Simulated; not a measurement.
## The complex V_O-H in SiO2 (P3_121) at charge +1

How does the lattice of SiO2 (P3_121) respond to V_O-H at charge +1, and which states lie at the filling edge? The model is a cell of 72 host atoms with 1 O taken out and 1 H put in.

Program: an electronic-structure code. Level of theory: plane-wave PAW DFT, r2SCAN; relaxation and single points of a defect supercell at fixed charge in a uniform background. Results are calculated unless marked as measured.

## Step 1: Set-up

The cell holds 72 atoms: 24 Si, 47 O and 1 H. Its edges and angles: a = 9.842 Å, b = 9.842 Å, c = 10.833 Å, α = 90.0°, β = 90.0°, γ = 120.0°. It derives from SiO2 (space group P3_121). Nearest the centre at fractional (0.293, 0.428, 0.559): H72 at 0.09 Å, Si10 at 1.61 Å, Si29 at 1.62 Å, O15 at 2.62 Å, O33 at 2.62 Å, O9 at 2.62 Å, O34 at 2.64 Å, O4 at 2.65 Å. The cell carries charge +1.

Structure file:

```xyz
72
Lattice="9.8422 0.0000 0.0000 -4.9211 8.5236 0.0000 0.0000 0.0000 10.8331" Properties=species:S:1:pos:R:3 pbc="T T T"
Si    1.3066    2.2631    0.0000
Si   -1.1539    1.9987    3.6110
Si    2.3079    0.0000    1.8055
O     0.3072    1.7610    4.2497
O     0.7818    3.6474    0.6387
O    -1.0891    3.1152    2.4442
O     1.3715    1.1466    1.1668
O     3.2424    0.6144    2.9723
O     2.7678    2.5008    4.7778
Si    1.3066    2.2631    5.4165
Si   -1.1539    1.9987    9.0276
Si    2.3079    0.0000    7.2220
O     0.3072    1.7610    9.6663
O    -1.0891    3.1152    7.8608
O     1.3715    1.1466    6.5833
O     3.2424    0.6144    8.3889
O     2.7678    2.5008   10.1944
Si   -1.1539    6.5249    0.0000
Si   -3.6145    6.2605    3.6110
Si   -0.1527    4.2618    1.8055
O    -2.1533    6.0228    4.2497
O    -1.6787    7.9092    0.6387
O    -3.5496    7.3770    2.4442
O    -1.0891    5.4084    1.1668
O     0.7818    4.8762    2.9723
O     0.3072    6.7626    4.7778
Si   -1.1539    6.5249    5.4165
Si   -3.6145    6.2605    9.0276
Si   -0.1527    4.2618    7.2220
O    -2.1533    6.0228    9.6663
O    -1.6787    7.9092    6.0552
O    -3.5496    7.3770    7.8608
O    -1.0891    5.4084    6.5833
O     0.7818    4.8762    8.3889
O     0.3072    6.7626   10.1944
Si    6.2277    2.2631    0.0000
Si    3.7672    1.9987    3.6110
Si    7.2290    0.0000    1.8055
O     5.2283    1.7610    4.2497
O     5.7029    3.6474    0.6387
O     3.8320    3.1152    2.4442
O     6.2926    1.1466    1.1668
O     8.1635    0.6144    2.9723
O     7.6889    2.5008    4.7778
Si    6.2277    2.2631    5.4165
Si    3.7672    1.9987    9.0276
Si    7.2290    0.0000    7.2220
O     5.2283    1.7610    9.6663
O     5.7029    3.6474    6.0552
O     3.8320    3.1152    7.8608
O     6.2926    1.1466    6.5833
O     8.1635    0.6144    8.3889
O     7.6889    2.5008   10.1944
Si    3.7672    6.5249    0.0000
Si    1.3066    6.2605    3.6110
Si    4.7684    4.2618    1.8055
O     2.7678    6.0228    4.2497
O     3.2424    7.9092    0.6387
O     1.3715    7.3770    2.4442
O     3.8320    5.4084    1.1668
O     5.7029    4.8762    2.9723
O     5.2283    6.7626    4.7778
Si    3.7672    6.5249    5.4165
Si    1.3066    6.2605    9.0276
Si    4.7684    4.2618    7.2220
O     2.7678    6.0228    9.6663
O     3.2424    7.9092    6.0552
O     1.3715    7.3770    7.8608
O     3.8320    5.4084    6.5833
O     5.7029    4.8762    8.3889
O     5.2283    6.7626   10.1944
H     0.7522    3.7229    6.0918
```

Screening for the image-charge correction: ε∞ = (2.49, 2.49, 2.52), ε0 = (4.64, 4.64, 4.86), computed on the host (DFPT, PBEsol, on the r2SCAN cell), and a cell off the functional's own equilibrium shifts the ionic part.

The cell's shortest repeat is 9.8 Å.

The total moment is held at 2 μB.

## Step 2: Geometry, r2SCAN

Each atom starts 0.05 Å or so off its site in a random direction. Forces are taken at one point at (¼, ¼, ¼). The cell holds 1 electron fewer than the neutral one, with a uniform background that keeps it neutral on the whole. The moment is locked at 2 μB to get this spin state; other moments, where tried, are runs of their own.

Contents of qp1_M2.relax/input.yaml:

```yaml
crystal:
  lattice:
    - [4.92110207, 0.0, 0.0]
    - [-2.46055103, 4.2617994, 0.0]
    - [0.0, 0.0, 5.41653476]
  atoms:
    - { symbol: Si, position: [0.53102872, 0.53102872, 0.0] }
    - { symbol: Si, position: [0.0, 0.46897128, 0.66666667] }
    - { symbol: Si, position: [0.46897128, 0.0, 0.33333333] }
    - { symbol: O, position: [0.26903805, 0.413213, 0.78458424] }
    - { symbol: O, position: [0.586787, 0.85582505, 0.11791757] }
    - { symbol: O, position: [0.14417495, 0.73096195, 0.4512509] }
    - { symbol: O, position: [0.413213, 0.26903805, 0.21541576] }
    - { symbol: O, position: [0.73096195, 0.14417495, 0.5487491] }
    - { symbol: O, position: [0.85582505, 0.586787, 0.88208243] }
  supercell: [2, 2, 2]
  defects:
    - { vacancy: 13 }
    - { interstitial: { symbol: H, position: [0.294817, 0.436772, 0.562337] } }
total_charge: 1
basis:
  ecutwfc: 500
  xc_grid: 2
hamiltonian:
  xc: r2scan
  pseudopotentials: { kind: paw, paw: { folder: soft_1 } }
kpoints:
  mp_grid: { grid: [1, 1, 1], shift: [0.25, 0.25, 0.25] }
magnetization:
  spin_polarized: true
  initial_magnetization: 2
  spin_locking: { lock_magnetization: hard }
scf:
  occupations: { method: fixed }
  max_iter: 60
output:
  forces: true
  charged_corrections:
    epsilon: [2.49, 2.49, 2.52]
    static_epsilon: [4.64, 4.64, 4.86]
    defect_position: [0.293394, 0.427913, 0.558959]
relax:
  f_tol: 0.02
  max_steps: 80
  random_displacement: { amplitude: 0.05, seed: 9247 }
checkpoint:
  write: "../qp1_M2.relax.run"
  compress: false
  write_wavefunctions: true
  write_every: 100000
```

On the command line:

```console
dft run input.yaml --threads 8 --pin off --max-ram 15073MiB --backend cpu --events-out ev --progress --plain --runs-dir out
```

Numbers of over 12 decimals in the logs are rounded to 6 here.

The program printed:

```text
[... repeated set-up lines and file paths are left out, and long positions are rounded to six places ...]
Warning: This run holds its total moment fixed (magnetization.spin_locking.lock_magnetization: hard) and mixes its density by anderson or broyden (scf.mixing.algorithm, typed or taken by auto). [...]
Engine: dft, aarch64-unknown-linux-gnu
Pseudopotentials: kind: paw
Pseudopotential: Si, paw, valence charge 4, recommended cutoff 500 eV (meta_gga), soft_1/Si.paw
Pseudopotential: O, paw, valence charge 6, recommended cutoff 500 eV (meta_gga), soft_1/O.paw
Pseudopotential: H, paw, valence charge 1, recommended cutoff 500 eV (meta_gga), soft_1/H.paw
Functional definition: r2SCAN
  parameter k0 = 0.174
  parameter k1 = 0.065
  parameter a1 = 4.9479
  exchange = r2scan_x(k0 = k0, k1 = k1, a1 = a1)
  correlation = r2scan_c
Crystal: 72 atoms, lattice volume = 908.797 Å³
Basis set: ecut = 500 eV, 23025 PW (Γ), exchange–correlation on 144×144×160 points (8 copies of the dense FFT grid, shifted against one another)
Bands: 262, of which v1, the nominal top of the filled ones, is band 189 counted from 1 (188 counted from 0)
Symmetry: 1 space group operations
k-points: 1
Non-local potential: Si, projectors of the file, l = 0: 2, l = 1: 2, l = 2: 1
Non-local potential: O, projectors of the file, l = 0: 2, l = 1: 2, l = 2: 1
Non-local potential: H, projectors of the file, l = 0: 2, l = 1: 1
PAW form: soft (Blöchl's): semilocal exchange-correlation on the pseudo side does not see the compensation charge
PAW frozen core: Si, regenerated for the run's functional (the file was generated under x = pbe(κ = 0.804, μ = 0.219515), c = pbe(β = 0.066725))
PAW frozen core: O, regenerated for the run's functional (the file was generated under x = pbe(κ = 0.804, μ = 0.219515), c = pbe(β = 0.066725))
PAW one-centre angular grid: Si, 302 points (default); XC on 160 Gauss nodes
PAW one-centre angular grid: O, 302 points (default); XC on 160 Gauss nodes
PAW one-centre angular grid: H, 302 points (default); XC on 160 Gauss nodes
Initial density: superposition of atomic densities (chi_scale 0.1, normalization cell, long waves kept (reshape's long-wave potential 0.27 eV rms))
Starting moments: Σ|m| = 2 μB on 72 of 72 sites
Initial wavefunctions: pseudopotential atomic-orbital guess
Functional: x = r2scan, c = r2scan; τ floored in thin density (d = 2e-4 eV/Å³)
SCF iter   1: F=—  HF=-42195.164416 eV  |F-HF|=—  |Δ(HF+E_count)|=         —  Δρ=6.77e-2 (↑6.67e-2 ↓6.77e-2)  dr2=1.49e2  dr2_τ=4.11e0  dr2_m=5.34e-1  M=2.000 μB ∫|m|=2.061 μB  β_m=1.20  ethr=3.10e-3  ⟨swp⟩=5.0  Hψ=1726  notcnv=0  defer=138
preconditioner: auto → Resta (q_TF=auto, 2.357 Å⁻¹)  ε∞=2.9  [insulator: Δε(μ)=0.215 eV  Ē_g=15.080 eV  n_scr=212 (ndim 8)  ℏωp=20.8 eV  f_vac=0.003  ε∞_Penn≈2.9]
spin=Collinear: Resta preconditioning applied to the charge; magnetization (m = ρ↑ − ρ↓) channel mixes plain (no charge-response kernel on spin).
SCF iter   2: F=—  HF=-42166.150545 eV  |F-HF|=—  |Δ(HF+E_count)|=    2.90e1  Δρ=3.58e-2 (↑3.32e-2 ↓3.58e-2)  dr2=3.92e1  dr2_τ=4.98e-1  dr2_m=6.26e-1  M=2.000 μB ∫|m|=2.312 μB  β_m=1.20  ethr=3.10e-3  ⟨swp⟩=3.5  Hψ=937  notcnv=0  defer=142  κ⁻¹=1.0e0(r=1)
SCF iter   3: F=—  HF=-42162.638556 eV  |F-HF|=—  |Δ(HF+E_count)|=    3.51e0  Δρ=1.95e-2 (↑1.83e-2 ↓1.95e-2)  dr2=7.09e0  dr2_τ=1.51e-1  dr2_m=4.73e-1  M=2.000 μB ∫|m|=2.336 μB  β_m=1.20  ethr=3.10e-3  ⟨swp⟩=3.0  Hψ=857  notcnv=0  defer=142  κ⁻¹=2.0e-1(r=2)
SCF iter   4: F=—  HF=-42163.638173 eV  |F-HF|=—  |Δ(HF+E_count)|=    1.00e0  Δρ=1.73e-2 (↑1.23e-2 ↓1.73e-2)  dr2=4.83e0  dr2_τ=9.55e-2  dr2_m=3.19e-1  M=2.000 μB ∫|m|=2.339 μB  β_m=1.20  ethr=1.88e-3  ⟨swp⟩=2.0  Hψ=717  notcnv=0  defer=142  κ⁻¹=4.5e-2(r=3)
SCF iter   5: F=—  HF=-42163.645374 eV  |F-HF|=—  |Δ(HF+E_count)|=   7.20e-3  Δρ=1.14e-2 (↑1.00e-2 ↓1.14e-2)  dr2=1.93e0  dr2_τ=4.57e-2  dr2_m=9.70e-2  M=2.000 μB ∫|m|=2.244 μB  β_m=1.20  ethr=1.28e-3  ⟨swp⟩=2.0  Hψ=543  notcnv=0  defer=142  κ⁻¹=1.4e-2(r=4)
SCF iter   6: F=—  HF=-42163.928787 eV  |F-HF|=—  |Δ(HF+E_count)|=   2.83e-1  Δρ=8.60e-3 (↑3.93e-3 ↓8.60e-3)  dr2=1.11e0  dr2_τ=2.29e-2  dr2_m=1.26e-1  M=2.000 μB ∫|m|=2.267 μB  β_m=1.20  ethr=5.11e-4  ⟨swp⟩=2.5  Hψ=634  notcnv=0  defer=142  κ⁻¹=8.0e-3(r=5)
SCF iter   7: F=—  HF=-42163.913338 eV  |F-HF|=—  |Δ(HF+E_count)|=   1.54e-2  Δρ=3.54e-3 (↑2.32e-3 ↓3.54e-3)  dr2=2.15e-1  dr2_τ=4.06e-3  dr2_m=1.79e-2  M=2.000 μB ∫|m|=2.215 μB  β_m=1.20  ethr=2.94e-4  ⟨swp⟩=2.0  Hψ=544  notcnv=0  defer=142  κ⁻¹=2.8e-3(r=6)
SCF iter   8: F=—  HF=-42163.946216 eV  |F-HF|=—  |Δ(HF+E_count)|=   3.29e-2  Δρ=2.35e-3 (↑8.90e-4 ↓2.35e-3)  dr2=9.71e-2  dr2_τ=1.49e-3  dr2_m=9.43e-3  M=2.000 μB ∫|m|=2.213 μB  β_m=1.20  ethr=5.70e-5  ⟨swp⟩=2.5  Hψ=548  notcnv=0  defer=142  κ⁻¹=3.3e-4(r=7)
SCF iter   9: F=—  HF=-42163.949146 eV  |F-HF|=—  |Δ(HF+E_count)|=   2.93e-3  Δρ=2.00e-3 (↑7.28e-4 ↓2.00e-3)  dr2=6.71e-2  dr2_τ=1.14e-3  dr2_m=7.75e-3  M=2.000 μB ∫|m|=2.213 μB  β_m=1.20  ethr=2.57e-5  ⟨swp⟩=2.0  Hψ=396  notcnv=0  defer=142  κ⁻¹=3.1e-4(r=8)
SCF iter  10: F=—  HF=-42163.953170 eV  |F-HF|=—  |Δ(HF+E_count)|=   4.02e-3  Δρ=2.52e-3 (↑5.43e-4 ↓2.52e-3)  dr2=9.16e-2  dr2_τ=1.40e-3  dr2_m=1.22e-2  M=2.000 μB ∫|m|=2.210 μB  β_m=1.20  ethr=1.77e-5  ⟨swp⟩=2.0  Hψ=400  notcnv=0  defer=142  κ⁻¹=3.5e-4(r=8)
SCF iter  11: F=—  HF=-42163.953982 eV  |F-HF|=—  |Δ(HF+E_count)|=   8.13e-4  Δρ=1.35e-3 (↑4.55e-4 ↓1.35e-3)  dr2=2.89e-2  dr2_τ=4.40e-4  dr2_m=3.80e-3  M=2.000 μB ∫|m|=2.208 μB  β_m=1.20  ethr=1.77e-5  ⟨swp⟩=2.0  Hψ=538  notcnv=0  defer=142  κ⁻¹=4.7e-4(r=8)
SCF iter  12: F=—  HF=-42163.955957 eV  |F-HF|=—  |Δ(HF+E_count)|=   1.97e-3  Δρ=1.05e-3 (↑2.54e-4 ↓1.05e-3)  dr2=1.79e-2  dr2_τ=2.56e-4  dr2_m=2.20e-3  M=2.000 μB ∫|m|=2.205 μB  β_m=1.20  ethr=7.66e-6  ⟨swp⟩=2.0  Hψ=395  notcnv=0  defer=142  κ⁻¹=2.1e-4(r=8)
SCF iter  13: F=—  HF=-42163.956480 eV  |F-HF|=—  |Δ(HF+E_count)|=   5.23e-4  Δρ=2.33e-4 (↑9.56e-5 ↓2.33e-4)  dr2=8.05e-4  dr2_τ=1.28e-5  dr2_m=9.34e-5  M=2.000 μB ∫|m|=2.204 μB  β_m=1.20  ethr=4.74e-6  ⟨swp⟩=2.0  Hψ=395  notcnv=0  defer=142  κ⁻¹=1.2e-4(r=8)
SCF iter  14: F=—  HF=-42163.957333 eV  |F-HF|=—  |Δ(HF+E_count)|=   8.53e-4  Δρ=3.18e-4 (↑7.58e-5 ↓3.18e-4)  dr2=1.67e-3  dr2_τ=2.21e-5  dr2_m=1.90e-4  M=2.000 μB ∫|m|=2.205 μB  β_m=1.20  ethr=2.13e-7  ⟨swp⟩=2.0  Hψ=526  notcnv=0  defer=136  κ⁻¹=6.1e-5(r=8)
SCF iter  15: F=—  HF=-42163.957363 eV  |F-HF|=—  |Δ(HF+E_count)|=   2.96e-5  Δρ=8.79e-5 (↑4.23e-5 ↓8.79e-5)  dr2=1.16e-4  dr2_τ=2.38e-6  dr2_m=1.35e-5  M=2.000 μB ∫|m|=2.205 μB  β_m=1.20  ethr=2.13e-7  ⟨swp⟩=1.0  Hψ=391  notcnv=0  defer=136  κ⁻¹=4.2e-5(r=8)
[...]
SCF iter   5: F=—  HF=-42167.149021 eV  |F-HF|=—  |Δ(HF+E_count)|=   2.45e-5  Δρ=7.63e-5 (↑4.86e-5 ↓7.63e-5)  dr2=8.08e-5  dr2_τ=1.85e-6  dr2_m=7.67e-6  M=2.000 μB ∫|m|=2.187 μB  β_m=1.20  ethr=4.25e-8  ⟨swp⟩=2.0  Hψ=713  notcnv=0  defer=134  κ⁻¹=2.4e-3(r=4)
SCF iter   6: F=—  HF=-42167.149766 eV  |F-HF|=—  |Δ(HF+E_count)|=   7.44e-4  Δρ=3.90e-5 (↑3.30e-5 ↓3.90e-5)  dr2=1.99e-5  dr2_τ=4.80e-7  dr2_m=9.44e-7  M=2.000 μB ∫|m|=2.187 μB  β_m=1.20  ethr=2.14e-8  ⟨swp⟩=2.0  Hψ=615  notcnv=0  defer=134  κ⁻¹=3.7e-4(r=5)
SCF iter   7: F=—  HF=-42167.149771 eV  |F-HF|=—  |Δ(HF+E_count)|=   5.47e-6  Δρ=1.53e-5 (↑1.47e-5 ↓1.53e-5)  dr2=3.76e-6  dr2_τ=9.64e-8  dr2_m=1.14e-7  M=2.000 μB ∫|m|=2.187 μB  β_m=1.20  ethr=5.27e-9  ⟨swp⟩=3.0  Hψ=722  notcnv=0  defer=134  κ⁻¹=1.9e-4(r=6)
SCF iter   8: F=—  HF=-42167.149773 eV  |F-HF|=—  |Δ(HF+E_count)|=   1.68e-6  Δρ=7.18e-6 (↑4.90e-6 ↓7.18e-6)  dr2=8.30e-7  dr2_τ=2.37e-8  dr2_m=8.27e-8  M=2.000 μB ∫|m|=2.187 μB  β_m=1.20  ethr=9.93e-10  ⟨swp⟩=2.0  Hψ=768  notcnv=0  defer=134  κ⁻¹=6.6e-5(r=7)
SCF iter   9: F=—  HF=-42167.149773 eV  |F-HF|=—  |Δ(HF+E_count)|=   3.78e-7  Δρ=2.82e-6 (↑2.75e-6 ↓2.82e-6)  dr2=1.59e-7  dr2_τ=4.24e-9  dr2_m=3.57e-9  M=2.000 μB ∫|m|=2.187 μB  β_m=1.20  ethr=2.20e-10  ⟨swp⟩=2.0  Hψ=735  notcnv=0  defer=134  κ⁻¹=1.1e-5(r=8)
SCF iter  10: F=—  HF=-42167.149773 eV  |F-HF|=—  |Δ(HF+E_count)|=   1.28e-7  Δρ=1.97e-6 (↑1.77e-6 ↓1.97e-6)  dr2=7.24e-8  dr2_τ=2.01e-9  dr2_m=2.16e-9  M=2.000 μB ∫|m|=2.187 μB  β_m=1.20  ethr=2.65e-11  ⟨swp⟩=4.0  Hψ=1337  notcnv=0  κ⁻¹=3.2e-5(r=8)
SCF iter  11: F=-42167.149773 eV  HF=-42167.149773 eV  |F-HF|=3.67e-8  |Δ(HF+E_count)|=   5.64e-8  Δρ=1.20e-6 (↑1.19e-6 ↓1.20e-6)  dr2=2.98e-8  dr2_τ=7.69e-10  dr2_m=3.98e-10  M=2.000 μB ∫|m|=2.187 μB  ethr=1.92e-11  ⟨swp⟩=3.0  Hψ=1188  notcnv=0
SCF 9 converged in 11 iterations: F = -42167.149773 eV  dr2 = 2.98e-8
relax step   9: F+E_penalty+E_count = -42167.14977342 eV  Δ(F+E_penalty+E_count) = -6.392e-4 eV  max|allowed force component| = 1.560e-2 eV/Å  Δτ_max = 0.0128 Å  (11 SCF iters, accepted)
NSCF: frozen V_eff on 1 k-points
the band table was solved once a step of the walk had ended and its energy, with any forces and stress, was formed, with the checks that follow a solve (2895 applications of the Hamiltonian). They found nothing against the state; [...]
iter 1 solved again at ethr=7.89e-12 eV; its pass at ethr=3.10e-3 eV (dr2=2.98e-8 eV) is discarded
SCF iter   1: F=—  HF=-42167.149773 eV  |F-HF|=—  |Δ(HF+E_count)|=         —  Δρ=1.20e-6 (↑1.20e-6 ↓1.20e-6)  dr2=2.98e-8  dr2_τ=7.71e-10  dr2_m=3.93e-10  M=2.000 μB ∫|m|=2.187 μB  β_m=1.20  ethr=7.89e-12  ⟨swp⟩=1.0  Hψ=1460  notcnv=0
SCF iter   2: F=-42167.149773 eV  HF=-42167.149773 eV  |F-HF|=2.21e-8  |Δ(HF+E_count)|=   1.65e-8  Δρ=9.12e-7 (↑8.71e-7 ↓9.12e-7)  dr2=1.88e-8  dr2_τ=4.01e-10  dr2_m=1.92e-10  M=2.000 μB ∫|m|=2.187 μB  ethr=7.88e-12  ⟨swp⟩=2.5  Hψ=911  notcnv=0
SCF 10 converged in 2 iterations: F = -42167.149773 eV  dr2 = 1.88e-8
NSCF: frozen V_eff on 1 k-points
the band table was solved once a step of the walk had ended and its energy, with any forces and stress, was formed, with the checks that follow a solve (1829 applications of the Hamiltonian). They found nothing against the state; [...]
SCF converged after 2 iterations
Stability not checked: this state was not tested for a lower state beside it, because the mixer in use, unlike msr1, does not test its closes by its own steps (another_mixer; see scf.mixing.algorithm and scf.lower_state_search)
Magnetization: 2.0000 μB (190.0000 up, 188.0000 down)
Absolute magnetization: 2.1908 μB (∫|ρ↑−ρ↓|, with the PAW one-centre terms)
Spin contamination: 0.0048 ħ² per cell (⟨S²⟩ above its minimum at these occupations)
Per-site moments (μB) at R_I (Å): [(-0.00055833, 0.665319), (-0.000667451, 0.664036), (-0.000789504, 0.663863), [... 69 left out ...]
Free energy (F): -42167.149773 eV
Harris-Foulkes:  -42167.149773 eV  (|F-HF|=2.21e-8)
Internal energy: -42167.149773 eV  (E = F + TS)
E sigma→0 (E₀):  -42167.149773 eV
Fermi energy:    3.740588 (↑ 5.570701, ↓ 1.872231) eV
--- Per-component energies (eV) ---
  E_band       = -1940.080099
  E_kinetic    = 9221.857443
  E_local      = -23339.142594  (includes V_loc(G=0)·N_el)
  E_nonlocal   = 2938.563968
  E_hartree    = 8596.794891
  E_xc         = -4647.747904
  E_vxc        = -6116.836822  (∫ρ·V_xc dr)
  E_paw        = -20236.019960  (= ΣΔE_a)
  E_vpaw       = -2220.573594  (= ΣTr[D̂ρ^β])
  E_aug_tail   = 0.013205  (compensation charges beyond the density's cutoff)
  E_vtau       = 382.448833  (kinetic-family band-sum trace: ∫τ·v_τ [+ j·A + Jᵃ·Aᵃ] dr)
  E_ewald      = -14698.133197
  E_core_change = -3.335627  (= ΣΔE_core)
  E_smearing   = -0.000000  (= −TS)
  E_closure    = -0.000000  (closes the sum)
  E_deformation_potential = 11.775856  (in the stress; not in F)
  Σ components = -42167.149773   (vs F -42167.149773, Δ=0.00e0)
--- Forces (eV/Å), atoms counted from 1 ---
  atom   1  Si    -0.00290119     0.00281420    -0.00004657
  atom   2  Si    -0.00580989     0.00461922     0.00061937
  [... 1 atom left out ...]
  atom   4  O     -0.00006598     0.01161908     0.00633841
  [... 4 atoms left out ...]
  atom   9  O      0.00790863    -0.00910302    -0.00487898
  atom  10  Si     0.00910917    -0.00085460     0.00207943
  [... 3 atoms left out ...]
  atom  14  O     -0.00007367     0.00537021    -0.00405198
  atom  15  O     -0.00359332     0.00615489    -0.00308185
  [... 9 atoms left out ...]
  atom  25  O     -0.00054089    -0.00214648    -0.00249931
  [... 3 atoms left out ...]
  atom  29  Si     0.00321385    -0.00035998     0.00230638
  [... 3 atoms left out ...]
  atom  33  O     -0.00457999    -0.00660454     0.00462613
  atom  34  O      0.00152995    -0.00389582    -0.00231666
  [... 37 atoms left out ...]
  atom  72  H     -0.01561683    -0.00331879    -0.00330623
  max |Σ_I F_I| component: 1.57e-3 eV/Å
--- Charged-cell corrections in eV (Makov–Payne, q = +1.000 e, ε = [4.640, 4.640, 4.860]) ---
  F (periodic)     = -42167.149773  (uncorrected; the corrections below are reported, never added to it)
  E_corr1          = +0.447975  (monopole, q²α_M/2ε̄L, of the cell on which ε is isotropic)
  F Makov-Payne    = -42166.701799  (F + E_corr1; no measured alignment; for a localised charge, not one spread in a band: unchecked)
  no potential alignment in this run, which stands beside a crystal: run the host's input off dft write-host-input, and read the two finished runs by dft place-levels (neither reads a slab, a wire or a sheet, whose cell leaves a vacuum)
--- Band table (eV) ---
  k-point 0 ↑: bands = ["-18.2885", "-18.1634", "-18.1214", "-18.0547", [... 254 left out ...] "14.8019", "14.8491", "14.8939", "14.9566"]
  k-point 0 ↓: bands = ["-18.2528", "-18.1238", "-18.0891", "-18.0179", [... 254 left out ...] "14.8452", "14.8889", "14.9297", "15.0001"]
--- Relaxed structure (9 steps of the walk, 8 accepted, 0 SCFs on fresh bases) ---
  F+E_penalty+E_count = -42167.14977342 eV   max|allowed force component| = 1.560e-2 eV/Å
  atoms:
    - { symbol: Si, position: [0.270630, 0.271029, -0.000543] }
    - { symbol: Si, position: [0.003850, 0.228890, 0.330681] }
    [... 1 atom left out ...]
    - { symbol: O, position: [0.138448, 0.194014, 0.380937] }
    [... 4 atoms left out ...]
    - { symbol: O, position: [0.432281, 0.265261, 0.441081] }
    - { symbol: Si, position: [0.274866, 0.263298, 0.488256] }
    [... 3 atoms left out ...]
    - { symbol: O, position: [0.062539, 0.373822, 0.735196] }
    - { symbol: O, position: [0.206271, 0.143061, 0.607037] }
    [... 9 atoms left out ...]
    - { symbol: O, position: [0.359011, 0.571951, 0.277875] }
    [... 3 atoms left out ...]
    - { symbol: Si, position: [0.222996, 0.514875, 0.677975] }
    [... 3 atoms left out ...]
    - { symbol: O, position: [0.195160, 0.649989, 0.618607] }
    - { symbol: O, position: [0.358052, 0.580179, 0.782888] }
    [... 37 atoms left out ...]
    - { symbol: H, position: [0.275763, 0.448040, 0.576212] }
```

Wall time 3.8 min (8 threads of Arm Neoverse V2, shared host); peak memory 3.7 GiB; 29 min of CPU time.

Step by step:

```tsv
step	energy less that of the first step (eV)	largest force component (eV/Å)
1	0.0000	3.9507
2	-1.8972	2.4488
3	-3.0935	0.5349
4	-3.1282	0.5930
5	-3.1755	0.1675
6	-3.1679	0.2388
7	-3.1888	0.0619
8	-3.1917	0.0224
9	-3.1924	0.0156
```

Relaxation step 6 was tried and not accepted.

The atoms that moved most (Å, from the sites as typed, ahead of the random displacement, the mean shift of all atoms taken out):

```tsv
atom	dx	dy	dz	length
H72	-0.246	0.093	0.152	0.304
O9	0.178	-0.243	0.002	0.302
O33	-0.192	0.128	0.120	0.260
Si29	-0.189	0.123	0.124	0.258
O39	0.184	-0.029	-0.100	0.212
O8	0.151	-0.061	-0.112	0.198
O4	0.098	-0.111	-0.121	0.191
Si37	0.157	-0.086	-0.060	0.189
```

The largest force component ends at 0.0156 eV/Å, within the tolerance of 0.02 eV/Å. The energy fell by 3.19 eV, counted from the randomly displaced start.

The atoms nearest to the centre after the run:

```tsv
atom	distance (Å)
H72	0.372
Si10	1.717
Si29	1.862
O15	2.542
O34	2.754
O4	2.799
O14	2.807
O33	2.871
O9	2.872
```

Neighbours of the added atoms: H72: Si29 1.50, Si10 2.05, O34 2.51 Å.

[end of part 1 of 2]

[Logs are printed without paths, hosts, clocks, repeated set-up lines and the standing remarks that a program may print on its own settings, such as how far it seeks lower states.]

[Hosts, paths, dates, database ids (printed as entryN), source tags and the programs' standing remarks are cut or masked in the printed files.]

[A defect's name tells the site on which it was built; relaxed atoms can leave that site.]

[For some hosts the program warned that the k-mesh of the response run may be too coarse for force constants and the static dielectric constant; such warnings are not shown here.]
